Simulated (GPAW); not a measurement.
```
CsBr: optical spectrum from first principles
1.0
     4.28600    0.00000    0.00000
     0.00000    4.28600    0.00000
     0.00000    0.00000    4.28600
Cs Br
1 1
Direct
  0.00000 0.00000 0.00000
  0.50000 0.50000 0.50000
# method: DFT, PBE, plane-wave PAW (GPAW data sets), scalar-relativistic, RPA, optical limit (and 2 further levels or steps)
# program: GPAW 26.7.0
# settings of one run: response mesh 8×8×8, line width 0.15 eV, local field cutoff 60 eV, cutoff 500 eV, RPA kernel
# cost: 3 runs, 1.7 min in all on 1 thread of Arm Neoverse V1, shared host (the runs of this entry)
# notes: The database entry behind the starting cell differs from later determinations by our own check (0.1 to 0.3 % short, probably kX units). Excitons and phonon-assisted transitions are missing; PBE gaps are as a rule too small, which pulls the onset down and ε∞ up. Distinct maxima of Im ε, read by a parabola through the highest points, lie at 6.73 eV (4.1), 8.60 eV (3.4), 13.15 eV (2.4) and 16.52 eV (2.4). Spin-orbit coupling is left out although heavy atoms are present.
# electronic dielectric constant ε∞, mean over x, y and z (by symmetry where fewer were run) (RPA): 2.83
# main peak of Im epsilon, first axis: 6.73 eV
```

[Machine, clock and banner lines and Python warnings are left out of the logs.]

[Logs are printed without paths, hosts, clocks, repeated set-up lines and the standing remarks that a program may print on its own settings, such as how far it seeks lower states.]

[Hosts, paths, dates, database ids (printed as entryN), source tags and the programs' standing remarks are cut or masked in the printed files.]
